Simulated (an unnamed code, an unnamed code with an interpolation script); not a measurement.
# G0W0 band structure of SnS (Pnma)

Wanted: quasiparticle gap and band widths of SnS (Pnma) over the whole zone.

Program: the unnamed code. Level of theory: PBE, Wannier functions and G0W0, plane waves, PAW. Results are calculated unless marked as measured.

**The experiments to reproduce.**

- Gap 1.23 eV: lowest direct transition E1, y-polarised, valley on Gamma-Y; photoreflectance, Aspnes fit; 20 K; bulk crystal (exfoliated Bridgman single crystal) (“Linear dichroism of the optical properties of SnS and SnSe van der Waals crystals”, 2024, arxiv:2409.17412).

- Gap 1.16 eV: fundamental indirect gap E0 (VBM on Gamma-X to CBM on Gamma-Y); x-polarised optical absorption, Tauc plot; 20 K; bulk crystal (exfoliated Bridgman single crystal, intrinsic p-type) (“Linear dichroism of the optical properties of SnS and SnSe van der Waals crystals”, 2024, arxiv:2409.17412).

- Gap 1.07 eV: experimental band gap of bulk SnS, quoted; ceramic (bulk SnS from earlier work) (quoted in “Enhanced Thermoelectric Performance of Tin(II) Sulfide Thin Films Prepared by Aerosol Assisted Chemical Vapor Deposition”, 2023, pmc:10131136).

- Gap 1.48 eV: direct optical gap for light polarized along armchair (y), Gamma-Y valley, Tauc plot; polarized reflection/transmission, direct Tauc plot; 300 K; bulk crystal (“Accessing valley degree of freedom in bulk Tin(II) sulfide at room temperature”, 2018, pmc:5899090).

- Gap 1.05 eV: indirect optical gap; diffuse reflectance UV-Vis spectroscopy; ceramic (sintered textured pellet) (“Topotactic anion-exchange in thermoelectric nanostructured layered tin chalcogenides with reduced selenium content”, 2018, pmc:5939836).

This is a selection; 5 further reports are not listed.

### Step 1. Set-up

The structure is orthorhombic, space group Pnma (No. 62). Conventional cell: a = 11.200 Å, b = 3.987 Å, c = 4.334 Å, α = 90.00°, β = 90.00°, γ = 90.00°. Nearest to Sn lie 3 S at 2.63 to 2.67 Å. Nearest to S lie 3 Sn at 2.63 to 2.67 Å. Farther neighbours and most contacts between anions are not listed.

The cell and positions come from the Crystallography Open Database and are kept as given unless a step says otherwise.

### Step 2. PBE bands

The cheap functional maps the bands first; the places of the edges decide which points the dearer methods must see.

This step: DFT, PBE, plane waves, PAW; PAW set soft_1.

Input file input.yaml:

```yaml
crystal:
  lattice:
    - [11.2, 0.0, 0.0]
    - [0.0, 3.987, 0.0]
    - [0.0, 0.0, 4.334]
  atoms:
    - { symbol: Sn, position: [0.1194, 0.25, 0.1198] }
    - { symbol: Sn, position: [0.3806, 0.75, 0.6198] }
    - { symbol: Sn, position: [0.6194, 0.25, 0.3802] }
    - { symbol: Sn, position: [0.8806, 0.75, 0.8802] }
    - { symbol: S, position: [0.8508, 0.25, 0.4793] }
    - { symbol: S, position: [0.6492, 0.75, 0.9793] }
    - { symbol: S, position: [0.3508, 0.25, 0.0207] }
    - { symbol: S, position: [0.1492, 0.75, 0.5207] }
kpoints:
  mp_grid: { grid: [2, 4, 4] }
  band_path:
    path:
      - [[0.0, 0.0, 0.0], [0.5, 0.0, 0.0], [0.5, 0.5, 0.0], [0.0, 0.5, 0.0], [0.0, 0.0, 0.0], [0.0, 0.0, 0.5], [0.5, 0.0, 0.5], [0.5, 0.5, 0.5], [0.0, 0.5, 0.5], [0.0, 0.0, 0.5]]
      - [[0.5, 0.0, 0.0], [0.5, 0.0, 0.5]]
      - [[0.0, 0.5, 0.0], [0.0, 0.5, 0.5]]
      - [[0.5, 0.5, 0.0], [0.5, 0.5, 0.5]]
    npoints: 10
hamiltonian:
  xc: pbe
  pseudopotentials: { kind: paw, paw: { folder: soft_1 } }
scf:
  occupations: { method: fermi_dirac, width: 0.02 }
  n_extra_bands: 102
output:
  eigenvalues: true
  forces: true
  stress: true
  fatbands: true
  write_density: true
  write_potential: true
  elf: true
  volumetric_format: npy
```

The run is started by

```console
dft run input.yaml --threads 3 --pin off --max-ram 92160MiB --backend cuda --events-out ev --progress --plain --runs-dir out --devices 1 --max-vram 13GiB
```

Numbers of over 12 decimals in the logs are rounded to 6 here.

Log:

```text
scf.n_extra_bands = 102 over 40 filled bands (N_el = 80.0): the run solves 142 bands
GPUs: using 1 of 1 available (devices: 1).
Engine: dft, x86_64-unknown-linux-gnu
Pseudopotentials: kind: paw
Pseudopotential: Sn, paw, valence charge 14, recommended cutoff 420 eV (normal), soft_1/Sn.paw
Pseudopotential: S, paw, valence charge 6, recommended cutoff 420 eV (normal), soft_1/S.paw
Functional definition: PBE
  parameter kappa = 0.804
  parameter beta = 0.066725
  exchange = pbe_x(kappa = kappa, mu = beta*pi^2/3)
  correlation = pbe_c(beta = beta)
device memory: the entry about to start is reckoned to put 6.1 GiB on a device that reports 50.9 GiB free (of which the cap on the GPU budget leaves the run 13.0 GiB)
GPU FFT provider: cuFFT
GPU libraries: cuBLAS 13.8.2, cuFFT 12.4.0, cuSOLVER 12.3.4
Crystal: 8 atoms, lattice volume = 193.532 Å³
Basis set: ecut = 420 eV, 3783 PW (Γ), exchange–correlation on 150×54×60 points (8 copies of the dense FFT grid, shifted against one another)
Bands: 142, of which v1, the nominal top of the filled ones, is band 40 counted from 1 (39 counted from 0)
Symmetry: 8 space group operations
Space group: Pnma (ITA 62), of the structure as read, at distance tolerance 5.8e-5 Å
k-points: 18 of 32
Non-local potential: Sn, projectors of the file, l = 0: 2, l = 1: 2, l = 2: 2, l = 3: 1
Non-local potential: S, projectors of the file, l = 0: 2, l = 1: 2, l = 2: 1
PAW form: soft (Blöchl's): semilocal exchange-correlation on the pseudo side does not see the compensation charge
PAW one-centre angular grid: Sn, 590 points (default); XC on 64 Gauss nodes
PAW one-centre angular grid: S, 110 points (default); XC on 64 Gauss nodes
Initial density: superposition of atomic densities (chi_scale 0.1, normalization cell, long waves kept (reshape's long-wave potential 0.02 eV rms))
Initial wavefunctions: pseudopotential atomic-orbital guess
GPU buffer pool allocated for 60750 grid points (all kernels)
GPU transforms: local potential and band sums: pruned to the plane-wave sphere, on 75×27×30
Functional: x = pbe(κ = 0.804, μ = 0.219515), c = pbe(β = 0.066725)
SCF iter   1: F=—  HF=-27709.270518 eV  |F-HF|=—  |Δ(HF+E_count)|=         —  Δρ=2.39e-2  dr2=1.31e0  ethr=3.10e-3  ⟨swp⟩=5.3  Hψ=11501  notcnv=0  defer=1406
preconditioner: auto → Resta (q_TF=auto, 2.355 Å⁻¹)  ε∞=1.6  [insulator: Δε(μ)=1.120 eV  Ē_g=31.252 eV  σ=0.020 eV  W_gap=1.00  n_scr=48 (ndim 8)  ℏωp=23.9 eV  f_vac=0.000  D(μ)=0.00/eV (n_scr^D=0)  ε∞_Penn≈1.6]
SCF iter   2: F=—  HF=-27709.037427 eV  |F-HF|=—  |Δ(HF+E_count)|=   2.33e-1  Δρ=1.19e-2  dr2=3.14e-1  ethr=1.64e-3  ⟨swp⟩=1.9  Hψ=3044  notcnv=0  defer=1690
SCF iter   3: F=—  HF=-27709.012652 eV  |F-HF|=—  |Δ(HF+E_count)|=   2.48e-2  Δρ=4.26e-3  dr2=5.13e-2  ethr=3.93e-4  ⟨swp⟩=2.1  Hψ=1175  notcnv=0  defer=1718
SCF iter   4: F=—  HF=-27709.006857 eV  |F-HF|=—  |Δ(HF+E_count)|=   5.80e-3  Δρ=8.15e-4  dr2=1.95e-3  ethr=6.41e-5  ⟨swp⟩=2.2  Hψ=1333  notcnv=0  defer=1718
SCF iter   5: F=—  HF=-27709.007071 eV  |F-HF|=—  |Δ(HF+E_count)|=   2.14e-4  Δρ=2.32e-4  dr2=8.13e-5  ethr=2.44e-6  ⟨swp⟩=2.0  Hψ=1171  notcnv=0  defer=1718
SCF iter   6: F=—  HF=-27709.007132 eV  |F-HF|=—  |Δ(HF+E_count)|=   6.16e-5  Δρ=4.24e-5  dr2=3.01e-6  ethr=1.02e-7  ⟨swp⟩=2.7  Hψ=2385  notcnv=0  defer=1718
SCF iter   7: F=—  HF=-27709.007135 eV  |F-HF|=—  |Δ(HF+E_count)|=   2.56e-6  Δρ=9.36e-6  dr2=1.46e-7  ethr=3.77e-9  ⟨swp⟩=2.9  Hψ=1709  notcnv=0  defer=1718
SCF iter   8: F=-27709.007135 eV  HF=-27709.007135 eV  |F-HF|=3.99e-9  |Δ(HF+E_count)|=   1.89e-7  Δρ=2.20e-6  dr2=8.91e-9  ethr=1.25e-10  ⟨swp⟩=24.4  Hψ=28174  notcnv=0
SCF 1 converged in 8 iterations: F = -27709.007135 eV  dr2 = 8.91e-9
  Residual-converged pass: ⟨swp⟩=1.1  Hψ=2651  notcnv=0  max |occ|·‖R‖ = 6.9e-9 eV (tolerance 1.0e-8 eV)  dr2=8.91e-9  dr2_onsite=2.87e-9  max |Δocc| = 5.2e-23
[...]
device memory: the entry about to start is reckoned to put 5.3 GiB on a device that reports 53.1 GiB free (of which the cap on the GPU budget leaves the run 13.0 GiB)
NSCF: frozen V_eff on 124 k-points
SCF converged after 8 iterations
Free energy (F): -27709.007135 eV
Harris-Foulkes:  -27709.007135 eV  (|F-HF|=3.99e-9)
Internal energy: -27709.007135 eV  (E = F + TS)
E sigma→0 (E₀):  -27709.007135 eV
Fermi energy:    8.769680 eV
--- Per-component energies (eV) ---
  E_band       = -401.644953
  E_kinetic    = 1087.686361
  E_local      = -4956.191249  (includes V_loc(G=0)·N_el)
  E_nonlocal   = 719.009734
  E_hartree    = 2361.810757
  E_xc         = -858.587710
  E_vxc        = -650.378631  (∫ρ·V_xc dr)
  E_paw        = -19907.265549  (= ΣΔE_a)
  E_vpaw       = -1325.397354  (= ΣTr[D̂ρ^β])
  E_aug_tail   = 0.001173  (compensation charges beyond the density's cutoff)
  E_ewald      = -6155.470652
  E_smearing   = -0.000000  (= −TS)
  E_closure    = 0.000000  (closes the sum)
  Σ components = -27709.007135   (vs F -27709.007135, Δ=0.00e0)
--- Forces (eV/Å), atoms counted from 1 ---
  atom   1  Sn    -0.07387247     0.00000000    -0.05769859
  atom   2  Sn     0.07387247     0.00000000    -0.05769859
  atom   3  Sn    -0.07387247     0.00000000     0.05769859
  atom   4  Sn     0.07387247     0.00000000     0.05769859
  atom   5  S      0.11140421     0.00000000    -0.05721925
  atom   6  S     -0.11140421     0.00000000    -0.05721925
  atom   7  S      0.11140421     0.00000000     0.05721925
  atom   8  S     -0.11140421     0.00000000     0.05721925
  max |Σ_I F_I| component: 6.94e-18 eV/Å
--- Stress (GPa, compression-positive) ---
        2.742472       0.000000       0.000000
        0.000000       2.371920       0.000000
        0.000000       0.000000       1.842373
  P = ⅓ Tr σ = 2.3189 GPa (23.189 kbar)
--- Band table (eV; the first three rows and the last of 18) ---
  k-point 0: bands = [... 36 lower, 6.4036, 7.1204, 7.5160, 7.7785, 9.2566, 11.2453, 11.2922, 11.3615, ... 98 higher]
  k-point 1: bands = [... 36 lower, 6.9638, 7.1601, 7.7447, 8.0356, 9.7190, 9.8172, 10.8035, 10.9232, ... 98 higher]
  k-point 2: bands = [... 36 lower, 7.3404, 7.3404, 8.2280, 8.2280, 9.8235, 9.8235, 10.3044, 10.3044, ... 98 higher]
  k-point 17: bands = [... 36 lower, 6.6548, 6.6548, 6.6548, 6.6548, 10.9607, 10.9607, 10.9607, 10.9607, ... 98 higher]
```

It took 19 s on 1 × NVIDIA H100 80GB HBM3 (shared by 6 runs) with 3 threads of AMD EPYC 7R13 (Zen 3), shared host; peak memory 1.2 GiB; 43 s of CPU time.

In the SCF lines HF is the Harris–Foulkes energy and dr2 the Hartree energy of the density residual, in eV; the loop may stop once dr2 is under the threshold and the program's other checks hold. Hψ counts applications of the Hamiltonian.

Numbers from this step:

```yaml
pressure: 2.319 GPa
filled_bands: 40
gap: 0.8029 eV
valence_top_at: k = (0.000, 0.000, 0.450)
conduction_bottom_at: k = (0.000, 0.300, 0.000)
least_direct_gap: 0.9341 eV
```

The gap is indirect, with the least direct gap 0.13 eV higher.

The electronic bands at the labelled points (eV, zero at the top of the highest nominally filled band):

```csv
point,band 37,band 38,band 39,band 40,band 41,band 42,band 43,band 44
Γ,-1.93,-1.22,-0.82,-0.56,0.92,2.91,2.96,3.03
halfway,-1.99,-1.76,-0.75,-0.58,1.61,2.72,2.79,3.13
X,-2.15,-2.15,-0.65,-0.65,2.64,2.64,2.69,2.69
halfway,-1.68,-1.68,-0.55,-0.55,1.78,1.78,2.73,2.73
S,-1.11,-1.11,-1.11,-1.11,1.63,1.63,1.63,1.63
halfway,-1.11,-1.11,-1.01,-1.01,1.38,1.38,1.72,1.72
Y,-1.04,-1.04,-0.95,-0.95,1.25,1.25,1.65,1.65
halfway,-1.76,-0.86,-0.80,-0.27,1.15,1.41,2.52,2.63
Γ,-1.93,-1.22,-0.82,-0.56,0.92,2.91,2.96,3.03
halfway,-1.37,-1.18,-0.59,-0.30,1.38,1.48,2.47,2.59
Z,-1.00,-1.00,-0.11,-0.11,1.49,1.49,1.97,1.97
halfway,-0.87,-0.87,-0.08,-0.08,1.44,1.44,1.97,1.97
U,-0.79,-0.79,-0.07,-0.07,1.44,1.44,1.92,1.92
halfway,-1.73,-1.73,-1.29,-1.29,2.48,2.48,3.16,3.16
R,-1.68,-1.68,-1.68,-1.68,2.63,2.63,2.63,2.63
halfway,-2.13,-2.13,-1.49,-1.49,2.66,2.66,2.84,2.84
T,-2.43,-2.43,-1.49,-1.49,2.79,2.79,2.97,2.97
halfway,-1.59,-1.59,-0.95,-0.95,1.62,1.62,3.14,3.14
Z,-1.00,-1.00,-0.11,-0.11,1.49,1.49,1.97,1.97
jump to X,-2.15,-2.15,-0.65,-0.65,2.64,2.64,2.69,2.69
halfway,-1.19,-1.19,-0.77,-0.77,2.02,2.02,2.83,2.83
U,-0.79,-0.79,-0.07,-0.07,1.44,1.44,1.92,1.92
jump to Y,-1.04,-1.04,-0.95,-0.95,1.25,1.25,1.65,1.65
halfway,-2.23,-2.23,-0.95,-0.95,1.41,1.41,2.92,2.92
T,-2.43,-2.43,-1.49,-1.49,2.79,2.79,2.97,2.97
jump to S,-1.11,-1.11,-1.11,-1.11,1.63,1.63,1.63,1.63
```

ELF in the ac plane at fractional y = 0.250, with atoms of Sn and S within 0.2 Å of it. It is the smooth field of the valence electrons, not physical close to the nuclei.

Ten even steps from '_' (0.00) to '@' (0.88), each cell a mean:
```
++++==--------==%%@@**::**@@%%==______________________________..
--++++++==--::--**%%@@%%@@%%**::__________________..::::::..____
__::----::......--**##%%##++--____....::....____::==****++==..__
________________..::====--::..__..==++==--::..::++##%%@@%%##==..
____________________......____..==**++====--::--##@@##**%%@@##--
..____________________________::**++--::..::--==%%@@--__--@@@@++
......::......________..______--++==..____..::==%%@@==__==@@@@++
..::----::::......::==++==::..::====..______::--##@@%%##@@@@%%--
::----::..::::::--**%%@@%%**--..--==::..__..::::++%%@@@@@@%%++..
====..____..::--**@@@@@@@@@@##::::----::::::::..::==**##**==::..
++==..______::--%%@@**--##@@@@==....::::::::..____..::::......::
**==::____..--==%%@@--__--@@@@++..__........__________________--
```
Columns run along a (11.2 Å), rows up along c (4.3 Å). Atoms in or near the plane, at fractional coordinates: Sn at (0.12, 0.12), Sn at (0.62, 0.38), S at (0.85, 0.48), S at (0.35, 0.02).

Valence density in the ac plane at fractional y = 0.250, with atoms of Sn and S within 0.2 Å of it. It is the smooth field of the valence electrons, not physical close to the nuclei.

Ten steps, logarithmic in the rise over the least value, from '_' (0 e/Å³) to '@' (11 e/Å³), each cell a mean:
```
..::--++++==::::--==++==++==--..________________________________
__..::::::::....::--======--::________________________....______
______....______..::::----::..____________________..::::::..____
____________________........______................::--==--::..__
________________________________..::----==--::..::====++====::..
________________________________..--++####++--::--====--====--..
____........__________________..::==##@@@@%%++----====--====--..
....::----::..______........__..::==##@@@@%%++::--====++++==::..
..::++####++--....::::----::......--**%%%%**==::::----==--::....
::==##@@@@##==::::--======--::....::--++++--::......::::::......
::==##@@@@%%++----==++==++==--..__....::::....________________..
::--**%%%%##==----++==::====--..________________________________
```
Columns run along a (11.2 Å), rows up along c (4.3 Å). Atoms in or near the plane, at fractional coordinates: Sn at (0.12, 0.12), Sn at (0.62, 0.38), S at (0.85, 0.48), S at (0.35, 0.02).

(Continued in part 2 of 3.)

[Paths, hosts, dates, memory and timing lines, banners, echoed tables and standing remarks are left out of the program output.]

[Logs are printed without paths, hosts, clocks, repeated set-up lines and the standing remarks that a program may print on its own settings, such as how far it seeks lower states.]

[Runs of the session that timed out or met a known fault of the program may be left out.]

[Hosts, paths, dates, database ids (printed as entryN), source tags and the programs' standing remarks are cut or masked in the printed files.]
